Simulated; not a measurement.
# Lattice dynamics of GaAs (F-43m)

Task: relax GaAs (F-43m), then find its harmonic phonons.

Calculated with an electronic-structure code; DFT PBE, scalar-relativistic, plane waves, PAW.

**What experiment says.**

“Investigation of Radiation Effect on Structural and Optical Properties of GaAs under High-Energy Electron Irradiation” (2022, pmc:9457441) reports for GaAs, zincblende, by high-resolution XRD, reciprocal space mapping (commercial semi-insulating (001) wafer, relaxed): lattice constant a (cubic a from (004) reciprocal space maps; peak position was aligned …) 5.653 Å [Peak position aligned to 66.049 deg for all samples, so the value is effectively fixed by …].

For GaAs, zincblende (semi-insulating GaAs(001) reference substrate, 300 K), “Evidence of valence band perturbations in GaAsN/GaAs(001): A combined variable-angle spectroscopic ellipsometry and modulated photoreflectance investigation” (2008, arxiv:0805.2212) gives, by modulated photoreflectance, low-field lineshape fit: band gap (direct gap E0 at Gamma from PR) 1.418 ± 0.005 eV.

### 1. The starting structure

The structure is cubic, space group F-43m (No. 216). The conventional cell has a = 5.654 Å, b = 5.654 Å, c = 5.654 Å, α = 90.00°, β = 90.00°, γ = 90.00°. Nearest to Ga lie 4 As at 2.45 Å. As has 4 Ga at 2.45 Å nearest. Farther neighbours are not listed.

Coordinates:

```cif
data_structure
_symmetry_space_group_name_H-M 'F-43m'
_symmetry_Int_Tables_number 216
_cell_length_a 5.6537
_cell_length_b 5.6537
_cell_length_c 5.6537
_cell_angle_alpha 90.000
_cell_angle_beta 90.000
_cell_angle_gamma 90.000
_cell_volume 180.72
loop_
_atom_site_label
_atom_site_type_symbol
_atom_site_symmetry_multiplicity
_atom_site_Wyckoff_symbol
_atom_site_fract_x
_atom_site_fract_y
_atom_site_fract_z
_atom_site_occupancy
Ga1 Ga 4 a 0.00000 0.00000 0.00000 1
As1 As 4 d 0.25000 0.25000 0.75000 1
```

### 2. Bringing the structure to rest

The cell and atoms are relaxed, since residual forces and stress would shift the frequencies.

The input, input.yaml:

```yaml
crystal:
  lattice:
    - [0.0, 2.82685, 2.82685]
    - [2.82685, 0.0, 2.82685]
    - [2.82685, 2.82685, 0.0]
  atoms:
    - { symbol: Ga, position: [0.0, 0.0, 0.0] }
    - { symbol: As, position: [0.25, 0.25, 0.25] }
kpoints:
  mp_grid: { grid: [10, 10, 10] }
hamiltonian:
  xc: pbe
scf:
  occupations: { method: gaussian, width: 0.02 }
output:
  forces: true
  stress: true
  eigenvalues: true
relax:
  adjacent_minimum: "off"
  f_tol: 0.005
  max_steps: 80
  cell: { stress_tol: 0.05 }
```

On the command line:

```sh
$ dft run input.yaml --threads 4 --pin off --max-ram 7168MiB --backend cpu --events-out ev --progress --plain --runs-dir out
```

Numbers of over 12 decimals in the logs are rounded to 6 here.

The program printed:

```text
Engine: dft, x86_64-unknown-linux-gnu
Pseudopotentials: kind: paw
Pseudopotential: Ga, paw, valence charge 13, recommended cutoff 420 eV (normal), Ga.paw
Pseudopotential: As, paw, valence charge 15, recommended cutoff 420 eV (normal), As.paw
Functional definition: PBE
  parameter kappa = 0.804
  parameter beta = 0.066725
  exchange = pbe_x(kappa = kappa, mu = beta*pi^2/3)
  correlation = pbe_c(beta = beta)
Crystal: 2 atoms, lattice volume = 45.179 Å³
Basis set: ecut = 420 eV, 893 PW (Γ), exchange–correlation on 54×54×54 points (8 copies of the dense FFT grid, shifted against one another)
Bands: 18, of which v1, the nominal top of the filled ones, is band 14 counted from 1 (13 counted from 0)
Symmetry: 24 space group operations
Space group: F-43m (ITA 216), of the structure as read, at distance tolerance 3.6e-5 Å
k-points: 47 of 1000 (time reversal used)
Non-local potential: Ga, projectors of the file, l = 0: 2, l = 1: 2, l = 2: 3, l = 3: 1
Non-local potential: As, projectors of the file, l = 0: 2, l = 1: 2, l = 2: 3, l = 3: 1
PAW form: soft (Blöchl's): semilocal exchange-correlation on the pseudo side does not see the compensation charge
PAW one-centre angular grid: Ga, 590 points (default); XC on 64 Gauss nodes
PAW one-centre angular grid: As, 590 points (default); XC on 64 Gauss nodes
Initial density: superposition of atomic densities (neutral atoms: chi_scale 0, normalization atom), corrected by the library's trained network
Initial wavefunctions: pseudopotential atomic-orbital guess
Functional: x = pbe(κ = 0.804, μ = 0.219515), c = pbe(β = 0.066725)
SCF iter   1: F=—  HF=-8639.838777 eV  |F-HF|=—  |Δ(HF+E_count)|=         —  Δρ=1.86e-3  dr2=2.63e-3  ethr=1.77e-3  ⟨swp⟩=6.0  Hψ=3977  notcnv=0
preconditioner: auto → none  [insulator: Δε(μ)=0.507 eV  Ē_g=15.488 eV  σ=0.020 eV  W_gap=1.00  n_scr=14 (ndim 8)  ℏωp=23.4 eV  f_vac=0.086  D(μ)=0.00/eV (n_scr^D=0)  ε∞_Penn≈3.3]
SCF iter   2: F=—  HF=-8639.837847 eV  |F-HF|=—  |Δ(HF+E_count)|=   9.30e-4  Δρ=8.90e-4  dr2=3.10e-4  ethr=9.38e-6  ⟨swp⟩=2.0  Hψ=1833  notcnv=0
SCF iter   3: F=—  HF=-8639.837772 eV  |F-HF|=—  |Δ(HF+E_count)|=   7.49e-5  Δρ=2.72e-4  dr2=3.91e-5  ethr=1.11e-6  ⟨swp⟩=2.0  Hψ=1375  notcnv=0
SCF iter   4: F=—  HF=-8639.837786 eV  |F-HF|=—  |Δ(HF+E_count)|=   1.40e-5  Δρ=1.41e-4  dr2=1.20e-5  ethr=1.40e-7  ⟨swp⟩=2.0  Hψ=1206  notcnv=0
SCF iter   5: F=—  HF=-8639.837794 eV  |F-HF|=—  |Δ(HF+E_count)|=   7.40e-6  Δρ=3.92e-5  dr2=7.48e-7  ethr=4.27e-8  ⟨swp⟩=2.0  Hψ=1034  notcnv=0
SCF iter   6: F=-8639.837794 eV  HF=-8639.837794 eV  |F-HF|=3.49e-9  |Δ(HF+E_count)|=   5.10e-7  Δρ=6.11e-6  dr2=2.31e-8  ethr=3.57e-10  ⟨swp⟩=5.5  Hψ=3855  notcnv=0
SCF 1 converged in 6 iterations: F = -8639.837794 eV  dr2 = 2.31e-8
  greatest PAW one-centre occupation: 0.999 electrons in one spin orbital (limit 2), on the As atom at site 1 (counted from 0), in its partial waves of l = 2
relax step   1: F+E_penalty+E_count = -8639.83779404 eV  Δ(F+E_penalty+E_count) = +0.000e0 eV  max|allowed force component| = 1.110e-16 eV/Å  Δτ_max = 0.0000 Å  P = +3.285 GPa  Ω = 45.179 Å³  (6 SCF iters, dr2 threshold 1.00e-7 eV, accepted)
Crystal: 2 atoms, lattice volume = 46.944 Å³
Basis set: ecut = 420 eV, 941 PW (Γ), exchange–correlation on 54×54×54 points (8 copies of the dense FFT grid, shifted against one another)
Initial density: handed on by an earlier stage of this run
Initial wavefunctions: those handed on with the density
iter 1 solved again at ethr=4.19e-6 eV; its pass at ethr=3.10e-3 eV (dr2=1.17e-3 eV) is discarded
SCF iter   1: F=—  HF=-8639.858277 eV  |F-HF|=—  |Δ(HF+E_count)|=         —  Δρ=1.42e-3  dr2=1.18e-3  ethr=4.19e-6  ⟨swp⟩=2.1  Hψ=5467  notcnv=0
preconditioner: auto → none  [insulator: Δε(μ)=0.235 eV  Ē_g=15.287 eV  σ=0.020 eV  W_gap=1.00  n_scr=14 (ndim 8)  ℏωp=23.0 eV  f_vac=0.101  D(μ)=0.00/eV (n_scr^D=0)  ε∞_Penn≈3.3]
SCF iter   2: F=—  HF=-8639.858295 eV  |F-HF|=—  |Δ(HF+E_count)|=   1.82e-5  Δρ=6.78e-4  dr2=2.26e-4  ethr=4.19e-6  ⟨swp⟩=1.6  Hψ=909  notcnv=0
SCF iter   3: F=—  HF=-8639.858365 eV  |F-HF|=—  |Δ(HF+E_count)|=   6.98e-5  Δρ=1.23e-4  dr2=1.07e-5  ethr=8.08e-7  ⟨swp⟩=2.4  Hψ=1151  notcnv=0
SCF iter   4: F=—  HF=-8639.858365 eV  |F-HF|=—  |Δ(HF+E_count)|=   2.64e-7  Δρ=4.98e-5  dr2=7.16e-7  ethr=3.82e-8  ⟨swp⟩=2.0  Hψ=1504  notcnv=0
SCF iter   5: F=—  HF=-8639.858366 eV  |F-HF|=—  |Δ(HF+E_count)|=   8.25e-7  Δρ=2.06e-5  dr2=1.55e-7  ethr=7.14e-10  ⟨swp⟩=6.6  Hψ=4322  notcnv=0
SCF iter   6: F=-8639.858366 eV  HF=-8639.858366 eV  |F-HF|=2.50e-9  |Δ(HF+E_count)|=   7.74e-8  Δρ=3.46e-6  dr2=8.48e-9  ethr=5.53e-10  ⟨swp⟩=5.3  Hψ=3612  notcnv=0
SCF 2 converged in 6 iterations: F = -8639.858366 eV  dr2 = 8.48e-9
relax step   2: F+E_penalty+E_count = -8639.85836574 eV  Δ(F+E_penalty+E_count) = -2.057e-2 eV  max|allowed force component| = 2.935e-17 eV/Å  Δτ_max = 0.0000 Å  P = +0.612 GPa  Ω = 46.944 Å³  energy of the carried Pulay correction = -3.707e-4 eV  (6 SCF iters, dr2 threshold 2.00e-7 eV, accepted)
Crystal: 2 atoms, lattice volume = 47.367 Å³
iter 1 solved again at ethr=2.63e-7 eV; its pass at ethr=3.10e-3 eV (dr2=7.37e-5 eV) is discarded
SCF iter   1: F=—  HF=-8639.859144 eV  |F-HF|=—  |Δ(HF+E_count)|=         —  Δρ=3.25e-4  dr2=6.26e-5  ethr=2.63e-7  ⟨swp⟩=2.1  Hψ=4935  notcnv=0
preconditioner: auto → none  [insulator: Δε(μ)=0.168 eV  Ē_g=15.251 eV  σ=0.020 eV  W_gap=1.00  n_scr=14 (ndim 8)  ℏωp=22.9 eV  f_vac=0.097  D(μ)=0.00/eV (n_scr^D=0)  ε∞_Penn≈3.3]
SCF iter   2: F=—  HF=-8639.859144 eV  |F-HF|=—  |Δ(HF+E_count)|=   1.05e-7  Δρ=1.55e-4  dr2=1.17e-5  ethr=2.24e-7  ⟨swp⟩=2.0  Hψ=977  notcnv=0
SCF iter   3: F=—  HF=-8639.859148 eV  |F-HF|=—  |Δ(HF+E_count)|=   3.44e-6  Δρ=2.97e-5  dr2=5.79e-7  ethr=4.19e-8  ⟨swp⟩=3.0  Hψ=1533  notcnv=0
SCF iter   4: F=-8639.859148 eV  HF=-8639.859148 eV  |F-HF|=3.09e-8  |Δ(HF+E_count)|=   1.33e-7  Δρ=1.06e-5  dr2=3.18e-8  ethr=7.14e-10  ⟨swp⟩=5.9  Hψ=4075  notcnv=0
SCF 3 converged in 4 iterations: F = -8639.859148 eV  dr2 = 3.18e-8
relax step   3: F+E_penalty+E_count = -8639.85914766 eV  Δ(F+E_penalty+E_count) = -7.819e-4 eV  max|allowed force component| = 4.705e-17 eV/Å  Δτ_max = 0.0000 Å  P = +0.050 GPa  Ω = 47.367 Å³  energy of the carried Pulay correction = -4.576e-4 eV  (4 SCF iters, dr2 threshold 2.00e-7 eV, accepted)
[...]
relax step   4: F+E_penalty+E_count = -8639.85960861 eV  Δ(F+E_penalty+E_count) = -4.609e-4 eV  max|allowed force component| = 4.684e-17 eV/Å  Δτ_max = 0.0000 Å  P = +0.051 GPa  Ω = 47.367 Å³  stress off target by 5.08e-2 GPa  SCF on the basis re-selected at this cell (its energy is not comparable with the rows above)  (7 SCF iters)
[...]
relax step   5: F+E_penalty+E_count = -8639.85960713 eV  Δ(F+E_penalty+E_count) = +1.483e-6 eV  max|allowed force component| = 2.486e-17 eV/Å  Δτ_max = 0.0000 Å  P = +0.001 GPa  Ω = 47.406 Å³  energy of the carried Pulay correction = -7.726e-6 eV  (3 SCF iters, dr2 threshold 6.46e-9 eV, accepted)
iter 1 solved again at ethr=2.52e-7 eV; its pass at ethr=3.10e-3 eV (dr2=7.05e-5 eV) is discarded
SCF iter   1: F=—  HF=-8639.859609 eV  |F-HF|=—  |Δ(HF+E_count)|=         —  Δρ=3.24e-6  dr2=5.54e-9  ethr=2.52e-7  ⟨swp⟩=3.0  Hψ=5959  notcnv=0
eigensolver tolerance schedule: the retry pair's looser diagonalisation over-reported the residual by 12714.26 of it (diagonalisation noise at an unbounded share of the residual, at the tolerance the schedule requests for it); recorded, not acted on — ethr = c·dr2/N_el stays at c = 1.0e-1
preconditioner: auto → none  [insulator: Δε(μ)=0.162 eV  Ē_g=15.250 eV  σ=0.020 eV  W_gap=1.00  n_scr=14 (ndim 8)  ℏωp=22.9 eV  f_vac=0.094  D(μ)=0.00/eV (n_scr^D=0)  ε∞_Penn≈3.3]
SCF iter   2: F=—  HF=-8639.859607 eV  |F-HF|=—  |Δ(HF+E_count)|=   1.09e-6  Δρ=1.59e-6  dr2=7.27e-10  ethr=1.98e-11  ⟨swp⟩=2.3  Hψ=1525  notcnv=0
SCF iter   3: F=—  HF=-8639.859607 eV  |F-HF|=—  |Δ(HF+E_count)|=  2.27e-10  Δρ=6.80e-7  dr2=1.58e-10  ethr=2.60e-12  ⟨swp⟩=2.0  Hψ=1215  notcnv=0
SCF iter   4: F=—  HF=-8639.859607 eV  |F-HF|=—  |Δ(HF+E_count)|=  2.24e-10  Δρ=3.01e-7  dr2=5.25e-11  ethr=1.00e-12  ⟨swp⟩=2.0  Hψ=1266  notcnv=0
SCF iter   5: F=-8639.859607 eV  HF=-8639.859607 eV  |F-HF|=5.46e-12  |Δ(HF+E_count)|=  5.46e-12  Δρ=3.62e-8  dr2=6.76e-13  ethr=1.00e-12  ⟨swp⟩=5.0  Hψ=3565  notcnv=0
SCF 6 converged in 5 iterations: F = -8639.859607 eV  dr2 = 6.76e-13
relax step   6: F+E_penalty+E_count = -8639.85960742 eV  Δ(F+E_penalty+E_count) = -2.878e-7 eV  max|allowed force component| = 3.412e-17 eV/Å  Δτ_max = 0.0000 Å  P = +0.001 GPa  Ω = 47.406 Å³  stress off target by 1.28e-3 GPa  SCF on the basis re-selected at this cell (its energy is not comparable with the rows above)  (5 SCF iters)
basis re-selected at this cell: Δ(F+E_penalty+E_count) = -2.878e-7 eV, ΔP = +0.000 GPa vs the last step (what re-selecting the basis moved, of the pressure what is left beyond the Pulay correction that the steps carried, after the strain that the cell walked since its last selection, with what the two solves' SCF thresholds leave and, on support functions, any second-order correction that the steps lacked; it is no m [...]
SCF converged after 5 iterations
Free energy (F): -8639.859607 eV
Harris-Foulkes:  -8639.859607 eV  (|F-HF|=5.46e-12)
Internal energy: -8639.859607 eV  (E = F + TS)
E sigma→0 (E₀):  -8639.859607 eV
Fermi energy:    7.626297 eV
--- Per-component energies (eV) ---
  E_band       = -327.380400
  E_kinetic    = 218.187756
  E_local      = -3985.150224  (includes V_loc(G=0)·N_el)
  E_nonlocal   = -245.767365
  E_hartree    = 2000.923166
  E_xc         = -147.832982
  E_vxc        = -136.628897  (∫ρ·V_xc dr)
  E_paw        = -3824.421669  (= ΣΔE_a)
  E_vpaw       = -179.867951  (= ΣTr[D̂ρ^β])
  E_aug_tail   = -0.000108  (compensation charges beyond the density's cutoff)
  E_ewald      = -2655.798180
  E_smearing   = -0.000000  (= −TS)
  E_closure    = -0.000000  (closes the sum)
  Σ components = -8639.859607   (vs F -8639.859607, Δ=0.00e0)
--- Forces (eV/Å), atoms counted from 1 ---
  atom   1  Ga     0.00000000     0.00000000    -0.00000000
  atom   2  As    -0.00000000     0.00000000    -0.00000000
  max |Σ_I F_I| component: 6.78e-17 eV/Å
--- Stress (GPa, compression-positive) ---
        0.001277       0.000000       0.000000
        0.000000       0.001277       0.000000
        0.000000       0.000000       0.001277
  P = ⅓ Tr σ = 0.0013 GPa (0.013 kbar)
--- Band table (eV; the first three rows and the last of 47) ---
  k-point 0: bands = [... 10 lower, -4.8485, 7.5442, 7.5442, 7.5442, 7.7058, 11.2698, 11.2698, 11.2698]
  k-point 1: bands = [... 10 lower, -4.7392, 5.9791, 7.3977, 7.3977, 8.7811, 11.4769, 11.4905, 11.4905]
  k-point 2: bands = [... 10 lower, -4.4253, 4.2904, 7.0784, 7.0784, 8.9539, 11.9293, 11.9293, 12.5233]
  k-point 46: bands = [... 10 lower, -2.5121, 1.1018, 4.3012, 4.4744, 11.4414, 11.4470, 13.6959, 14.1343]
--- Relaxed structure (4 steps of the walk, 4 accepted, 2 SCFs on fresh bases) ---
  F+E_penalty+E_count = -8639.85960742 eV   max|allowed force component| = 3.412e-17 eV/Å   (the final SCF, on the basis selected at the relaxed cell)
  cell:  # Å, volume = 47.4057 Å³
    - [0, 2.872545, 2.872545]
    - [2.872545, 0, 2.872545]
    - [2.872545, 2.872545, 0]
  atoms:
    - { symbol: Ga, position: [0, 0, 0] }
    - { symbol: As, position: [0.25, 0.25, 0.25] }
```

Run time: 2.5 s. Hardware: 4 threads of AMD EPYC 9R45, shared host; peak memory 0.49 GiB.

The steps of the relaxation:

| step | energy less that of the first step (eV) | largest force component (eV/Å) | pressure (GPa) | volume (Å³) |
| --- | --- | --- | --- | --- |
| 1 | 0.0000 | 0.0000 | 3.29 | 45.18 |
| 2 | -0.0206 | 0.0000 | 0.61 | 46.94 |
| 3 | -0.0214 | 0.0000 | 0.05 | 47.37 |
| 4* | -0.0218 | 0.0000 | 0.05 | 47.37 |
| 5 | -0.0218 | 0.0000 | 0.00 | 47.41 |
| 6* | -0.0218 | 0.0000 | 0.00 | 47.41 |

Relaxation steps marked * repeat the geometry before them on a plane-wave basis chosen anew for their cell, so energy and pressure can jump there.

Forces are held to the 24 operations that the run works with; a distortion that breaks them can't arise in this run.

| conventional cell, symmetrised | before | after | change |
| --- | --- | --- | --- |
| a (Å) | 5.654 | 5.745 | +1.6 % |
| b (Å) | 5.654 | 5.745 | +1.6 % |
| c (Å) | 5.654 | 5.745 | +1.6 % |
| volume (Å³/atom) | 22.59 | 23.70 | +4.9 % |

The relaxed structure:

```cif
data_structure
_symmetry_space_group_name_H-M 'P 1'
_symmetry_Int_Tables_number 1
_cell_length_a 4.0624
_cell_length_b 4.0624
_cell_length_c 4.0624
_cell_angle_alpha 60.000
_cell_angle_beta 60.000
_cell_angle_gamma 60.000
_cell_volume 47.41
loop_
_atom_site_label
_atom_site_type_symbol
_atom_site_fract_x
_atom_site_fract_y
_atom_site_fract_z
_atom_site_occupancy
Ga1 Ga 0.00000 0.00000 0.00000 1
As2 As 0.25000 0.25000 0.25000 1
```

This step gave:

```
pressure           : 0.001277 GPa
gap on the k-mesh  : 0.1616 eV
volume per atom    : 23.70 Å³
direct gap on mesh : 0.1616 eV
```

In this step the volume went from 22.59 to 23.70 Å³/atom.

### 3. Relaxing to small forces for the phonons

Phonons need a cell at rest on their own settings, so the relaxation is repeated with tight tolerances on forces and stress on the k mesh and occupations of the first response run.

input.yaml, the sections that differ from step 2:

```yaml
crystal:
  lattice:
    - [0.0, 2.8725445704, 2.8725445704]
    - [2.8725445704, 0.0, 2.8725445704]
    - [2.8725445704, 2.8725445704, 0.0]
  atoms:
    - { symbol: Ga, position: [0.0, 0.0, 0.0] }
    - { symbol: As, position: [0.25, 0.25, 0.25] }
kpoints:
  mp_grid: { grid: [12, 12, 12] }
relax:
  adjacent_minimum: "off"
  f_tol: 0.001
  max_steps: 60
  cell: { stress_tol: 0.01 }
# hamiltonian, scf, output: as in step 2
```

The program printed:

```text
[...]
Crystal: 2 atoms, lattice volume = 47.406 Å³
Basis set: ecut = 420 eV, 941 PW (Γ), exchange–correlation on 60×60×60 points (8 copies of the dense FFT grid, shifted against one another)
Bands: 18, of which v1, the nominal top of the filled ones, is band 14 counted from 1 (13 counted from 0)
Symmetry: 24 space group operations
[...]
k-points: 72 of 1728 (time reversal used)
[...]
k-point 71: bands = [... 10 lower, -2.5099, 1.1182, 4.2328, 4.4243, 11.9388, 12.2398, 12.8030, 13.5694]
--- Relaxed structure (2 steps of the walk, 2 accepted, 1 SCFs on fresh bases) ---
[...]
cell:  # Å, volume = 47.4131 Å³
    - [0, 2.872694, 2.872694]
    - [2.872694, 0, 2.872694]
    - [2.872694, 2.872694, 0]
  atoms:
    - { symbol: Ga, position: [0, 0, 0] }
    - { symbol: As, position: [0.250000, 0.250000, 0.250000] }
[key lines of the parts left out:]
SCF converged after 7 iterations
Free energy (F): -8639.860638 eV
Fermi energy:    7.623297 eV
P = ⅓ Tr σ = 0.0022 GPa (0.022 kbar)
```

It took 1.8 s on 4 threads; peak memory 0.47 GiB; 6.2 s of CPU time.

Little changed from the start: no atom moved by 0.005 Å and no cell edge by 0.1 %.

This step gave:

* pressure: 0.002168 GPa
* gap on the k-mesh: 0.1607 eV
* volume per atom: 23.71 Å³
* direct gap on mesh: 0.1607 eV

The forces vanish by symmetry and the pressure is 0.002 GPa, within the tolerances set. The cell now holds 23.71 Å³/atom.

### 4. Modes at Γ

The zone centre comes first: it holds the modes that light can see, as far as symmetry allows. No field response is asked.

input.yaml, the sections that differ from step 3:

```yaml
crystal:
  lattice:
    - [0.0, 2.8726941125, 2.8726941125]
    - [2.8726941125, 0.0, 2.8726941125]
    - [2.8726941125, 2.8726941125, 0.0]
  atoms:
    - { symbol: Ga, position: [0.0, 0.0, 0.0] }
    - { symbol: As, position: [0.25, 0.25, 0.25] }
output:
  eigenvalues: true
phonons:
  method: dfpt
# kpoints, hamiltonian, scf: as in step 3
# relax: removed
```

The program printed:

```text
zone centre: on kpoints.mp_grid the ground state, and the responses unless they are solved on pairs of k-points, stand on 163 of the mesh's 1728 k-points, reduced under 8 symmetry operations, with k and −k counted as one. Each operation leaves every solved displacement unchanged or reverses it
[...]
Crystal: 2 atoms, lattice volume = 47.413 Å³
Basis set: ecut = 420 eV, 941 PW (Γ), exchange–correlation on 60×60×60 points (8 copies of the dense FFT grid, shifted against one another)
Bands: 18, of which v1, the nominal top of the filled ones, is band 14 counted from 1 (13 counted from 0)
Symmetry: 24 space group operations
k-points: 163 of 1728 (irreducible under 8 space group operations, time reversal used)
[...]
SCF iter   1: F=—  HF=-8639.861612 eV  |F-HF|=—  |Δ(HF+E_count)|=         —  Δρ=1.94e-3  dr2=3.12e-3  ethr=1.77e-3  ⟨swp⟩=6.0  Hψ=13696  notcnv=0
[...]
SCF iter   9: F=-8639.860638 eV  HF=-8639.860638 eV  |F-HF|=1.82e-12  |Δ(HF+E_count)|=  1.64e-11  Δρ=2.84e-8  dr2=1.78e-13  ethr=1.00e-12  ⟨swp⟩=5.0  Hψ=12550  notcnv=0
SCF 1 converged in 9 iterations: F = -8639.860638 eV  dr2 = 1.78e-13
[...]
DFPT response loops at Γ: preconditioner auto → none (the input reference at scf.mixing.eps_inf says where Resta's filter doesn't serve); β = 0.50; Broyden in place of MSR1
SCF converged after 9 iterations
Free energy (F): -8639.860638 eV
[...]
Internal energy: -8639.860638 eV  (E = F + TS)
E sigma→0 (E₀):  -8639.860638 eV
Fermi energy:    7.623297 eV
[...]
--- Band table (eV; the first three rows and the last of 163) ---
  k-point 0: bands = [... 10 lower, -4.8500, 7.5416, 7.5416, 7.5416, 7.7023, 11.2676, 11.2676, 11.2676]
  k-point 1: bands = [... 10 lower, -4.7739, 6.2606, 7.4371, 7.4371, 8.6518, 11.3930, 11.4255, 11.4255]
  k-point 2: bands = [... 10 lower, -4.5521, 4.8413, 7.1891, 7.1891, 8.9801, 11.7833, 11.7833, 12.0815]
  k-point 162: bands = [... 10 lower, -2.5099, 1.1182, 4.2328, 4.4243, 11.9388, 12.2398, 12.8030, 13.5694]
--- Phonons (Γ-DFPT): 2 representative perturbations + reference, on 163 of 1728 k-points (Σ response iterations 6) ---
  k mesh reduced under 8 symmetry operations, with k and −k counted as one. Each operation leaves every solved displacement unchanged or reverses it
  ASR residual: 1.056e-5 → 0.000e0 eV/Å²; symmetrization residual: 1.322e-5 eV/Å²
  ASR residual per site (eV/Å²): 8.61e-6 1.06e-5
  Γ frequencies (cm⁻¹): 0.00 0.00 0.00 251.86 251.86 251.86
  non-analytic LO–TO correction: not included (Born effective charges unavailable; polar crystals: no LO–TO splitting at Γ)
```

Wall time 4.7 s (4 threads); peak memory 0.77 GiB; 17 s of CPU time.

The column dr2 measures how far the density is from self-consistency, as an energy; F and HF (Harris–Foulkes) agree once it is small.

Numbers from this step:

- sum-rule residual before enforcement: 1.06e-5 eV/Å²
- point group: -43m
- highest optical mode at the zone centre (no LO-TO term): 251.9 cm⁻¹
- lowest optical zone-centre mode: 251.9 cm⁻¹

Without the LO-TO term. Patterns of degenerate modes are one choice out of their space. The modes at Γ (shares of kinetic energy by element, %):

| mode | frequency (cm⁻¹) | symmetry | Ga % | As % |
| --- | --- | --- | --- | --- |
| 1 | 0.0 | acoustic | 48 | 52 |
| 2 | 0.0 | acoustic | 48 | 52 |
| 3 | 0.0 | acoustic | 48 | 52 |
| 4 | 251.9 | T2 | 52 | 48 |
| 5 | 251.9 | T2 | 52 | 48 |
| 6 | 251.9 | T2 | 52 | 48 |

Displacements in mode 4 (251.9 cm⁻¹), the largest set to 1:
```
Ga1  0.00  0.00  1.00
As2  0.00  0.00 -0.93
```

Before it was imposed, the acoustic sum rule was missed by 1.1e-5 eV/Å². Small misses are needed for a sound result but don't prove that mesh and cutoff are converged. The lowest optical mode is real, 252 cm⁻¹.

[end of part 1 of 2]

[Logs are printed without paths, hosts, clocks, repeated set-up lines and the standing remarks that a program may print on its own settings, such as how far it seeks lower states.]

[Hosts, paths, dates, database ids (printed as entryN), source tags and the programs' standing remarks are cut or masked in the printed files.]
